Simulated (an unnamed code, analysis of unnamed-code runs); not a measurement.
## C on an N site in AlN: charge-transition level, PBE: cost of one run

unnamed code; plane-wave PAW DFT, PBE; relaxation of all atoms of a defect supercell. The cell holds 72 atoms.

relax1/input.yaml reads:

```yaml
relax:
  f_tol: 0.02
  max_steps: 80
  random_displacement: { amplitude: 0.02, seed: 307 }
crystal:
  lattice:
    - [9.38594893, 0.0, 0.0]
    - [-4.69297446, 8.12847021, 0.0]
    - [0.0, 0.0, 10.02954259]
  atoms:
    - { symbol: Al, position: [0.111111111, 0.222222222, 0.499601885] }
    - { symbol: Al, position: [0.222222222, 0.111111111, 0.249601885] }
    - { symbol: "N", position: [0.111111111, 0.222222222, 0.190398115] }
    - { symbol: "N", position: [0.222222222, 0.111111111, 0.440398115] }
    - { symbol: Al, position: [0.111111111, 0.222222222, 0.999601885] }
    - { symbol: Al, position: [0.222222222, 0.111111111, 0.749601885] }
    - { symbol: "N", position: [0.111111111, 0.222222222, 0.690398115] }
    - { symbol: "N", position: [0.222222222, 0.111111111, 0.940398115] }
    - { symbol: Al, position: [0.111111111, 0.555555556, 0.499601885] }
    - { symbol: Al, position: [0.222222222, 0.444444444, 0.249601885] }
    - { symbol: "N", position: [0.111111111, 0.555555556, 0.190398115] }
    - { symbol: "N", position: [0.222222222, 0.444444444, 0.440398115] }
    - { symbol: Al, position: [0.111111111, 0.555555556, 0.999601885] }
    - { symbol: Al, position: [0.222222222, 0.444444444, 0.749601885] }
    - { symbol: "N", position: [0.111111111, 0.555555556, 0.690398115] }
    - { symbol: "N", position: [0.222222222, 0.444444444, 0.940398115] }
    - { symbol: Al, position: [0.111111111, 0.888888889, 0.499601885] }
    - { symbol: Al, position: [0.222222222, 0.777777778, 0.249601885] }
    - { symbol: "N", position: [0.111111111, 0.888888889, 0.190398115] }
    - { symbol: "N", position: [0.222222222, 0.777777778, 0.440398115] }
    - { symbol: Al, position: [0.111111111, 0.888888889, 0.999601885] }
    - { symbol: Al, position: [0.222222222, 0.777777778, 0.749601885] }
    - { symbol: "N", position: [0.111111111, 0.888888889, 0.690398115] }
    - { symbol: "N", position: [0.222222222, 0.777777778, 0.940398115] }
    - { symbol: Al, position: [0.444444444, 0.222222222, 0.499601885] }
    - { symbol: Al, position: [0.555555556, 0.111111111, 0.249601885] }
    - { symbol: "N", position: [0.444444444, 0.222222222, 0.190398115] }
    - { symbol: "N", position: [0.555555556, 0.111111111, 0.440398115] }
    - { symbol: Al, position: [0.444444444, 0.222222222, 0.999601885] }
    - { symbol: Al, position: [0.555555556, 0.111111111, 0.749601885] }
    - { symbol: "N", position: [0.444444444, 0.222222222, 0.690398115] }
    - { symbol: "N", position: [0.555555556, 0.111111111, 0.940398115] }
    - { symbol: Al, position: [0.444444444, 0.555555556, 0.499601885] }
    - { symbol: Al, position: [0.555555556, 0.444444444, 0.249601885] }
    - { symbol: "N", position: [0.444444444, 0.555555556, 0.190398115] }
    - { symbol: C, position: [0.555555556, 0.444444444, 0.460339204] }
    - { symbol: Al, position: [0.444444444, 0.555555556, 0.999601885] }
    - { symbol: Al, position: [0.555555556, 0.444444444, 0.749601885] }
    - { symbol: "N", position: [0.444444444, 0.555555556, 0.690398115] }
    - { symbol: "N", position: [0.555555556, 0.444444444, 0.940398115] }
    - { symbol: Al, position: [0.444444444, 0.888888889, 0.499601885] }
    - { symbol: Al, position: [0.555555556, 0.777777778, 0.249601885] }
    - { symbol: "N", position: [0.444444444, 0.888888889, 0.190398115] }
    - { symbol: "N", position: [0.555555556, 0.777777778, 0.440398115] }
    - { symbol: Al, position: [0.444444444, 0.888888889, 0.999601885] }
    - { symbol: Al, position: [0.555555556, 0.777777778, 0.749601885] }
    - { symbol: "N", position: [0.444444444, 0.888888889, 0.690398115] }
    - { symbol: "N", position: [0.555555556, 0.777777778, 0.940398115] }
    - { symbol: Al, position: [0.777777778, 0.222222222, 0.499601885] }
    - { symbol: Al, position: [0.888888889, 0.111111111, 0.249601885] }
    - { symbol: "N", position: [0.777777778, 0.222222222, 0.190398115] }
    - { symbol: "N", position: [0.888888889, 0.111111111, 0.440398115] }
    - { symbol: Al, position: [0.777777778, 0.222222222, 0.999601885] }
    - { symbol: Al, position: [0.888888889, 0.111111111, 0.749601885] }
    - { symbol: "N", position: [0.777777778, 0.222222222, 0.690398115] }
    - { symbol: "N", position: [0.888888889, 0.111111111, 0.940398115] }
    - { symbol: Al, position: [0.777777778, 0.555555556, 0.499601885] }
    - { symbol: Al, position: [0.888888889, 0.444444444, 0.249601885] }
    - { symbol: "N", position: [0.777777778, 0.555555556, 0.190398115] }
    - { symbol: "N", position: [0.888888889, 0.444444444, 0.440398115] }
    - { symbol: Al, position: [0.777777778, 0.555555556, 0.999601885] }
    - { symbol: Al, position: [0.888888889, 0.444444444, 0.749601885] }
    - { symbol: "N", position: [0.777777778, 0.555555556, 0.690398115] }
    - { symbol: "N", position: [0.888888889, 0.444444444, 0.940398115] }
    - { symbol: Al, position: [0.777777778, 0.888888889, 0.499601885] }
    - { symbol: Al, position: [0.888888889, 0.777777778, 0.249601885] }
    - { symbol: "N", position: [0.777777778, 0.888888889, 0.190398115] }
    - { symbol: "N", position: [0.888888889, 0.777777778, 0.440398115] }
    - { symbol: Al, position: [0.777777778, 0.888888889, 0.999601885] }
    - { symbol: Al, position: [0.888888889, 0.777777778, 0.749601885] }
    - { symbol: "N", position: [0.777777778, 0.888888889, 0.690398115] }
    - { symbol: "N", position: [0.888888889, 0.777777778, 0.940398115] }
  host:
    repeats: [3, 3, 2]
    atoms:
      - { symbol: Al, position: [0.333333333, 0.666666667, 0.99920377] }
      - { symbol: Al, position: [0.666666667, 0.333333333, 0.49920377] }
      - { symbol: "N", position: [0.333333333, 0.666666667, 0.38079623] }
      - { symbol: "N", position: [0.666666667, 0.333333333, 0.88079623] }
total_charge: -1
basis:
  ecutwfc: 350
  xc_grid: 2
hamiltonian:
  xc: pbe
kpoints:
  mp_grid: { grid: [1, 1, 1], shift: [0.25, 0.25, 0.25] }
scf:
  occupations: { method: fermi_dirac, width: 0.01 }
  max_iter: 120
output:
  forces: true
  charged_corrections:
    epsilon: [4.47, 4.47, 4.7]
    static_epsilon: [8.28, 8.28, 9.82]
    defect_position: [0.555556, 0.444444, 0.44]
checkpoint:
  write: "../relax1.run"
  compress: false
  write_wavefunctions: true
  write_every: 100000
```

Command:

```bash
$ dft run input.yaml --threads 2 --pin off --max-ram 3768MiB --backend cpu --events-out ev --progress --plain --runs-dir out
```

For reference, a run of the same kind (72 atoms, 1 k-point, 216 bands, 11,365 plane waves and two spins; 90 SCF cycles) took 2.3 min and 1.6 GiB on the same hardware.

**Question.** How long does this run take on 2 threads of Intel Xeon Platinum 8559C (Emerald Rapids), shared host, and how much memory does it need?

A cutoff of 350 eV is a sphere of radius 9.6 Å⁻¹, so a cell of 765 Å³ holds about V·G³/6π² = 11,376 plane waves. At two electrons a band, the 288 electrons need 144 bands, and 72 more are carried. The run has 1 k-point, 216 bands and 11,365 plane waves. Taking the work of a cycle as k-points × spins × bands × plane waves, that is 0.5 times the reference, or 70 s at the reference's 90 cycles. The run needed 33 SCF cycles over 6 ionic steps, which makes it about 26 s. One copy of the wavefunctions takes 0.037 GiB at 16 bytes a coefficient, against 0.073 GiB in the reference; grids, projectors and work arrays come on top. Measured: about 35 s, with a peak of 1.1 GiB. The run took longer than this simple count says.

[Logs are printed without paths, hosts, clocks, repeated set-up lines and the standing remarks that a program may print on its own settings, such as how far it seeks lower states.]

[Hosts, paths, dates, database ids (printed as entryN), source tags and the programs' standing remarks are cut or masked in the printed files.]

[For some hosts the program warned that the k-mesh of the response run may be too coarse for force constants and the static dielectric constant; such warnings are not shown here.]
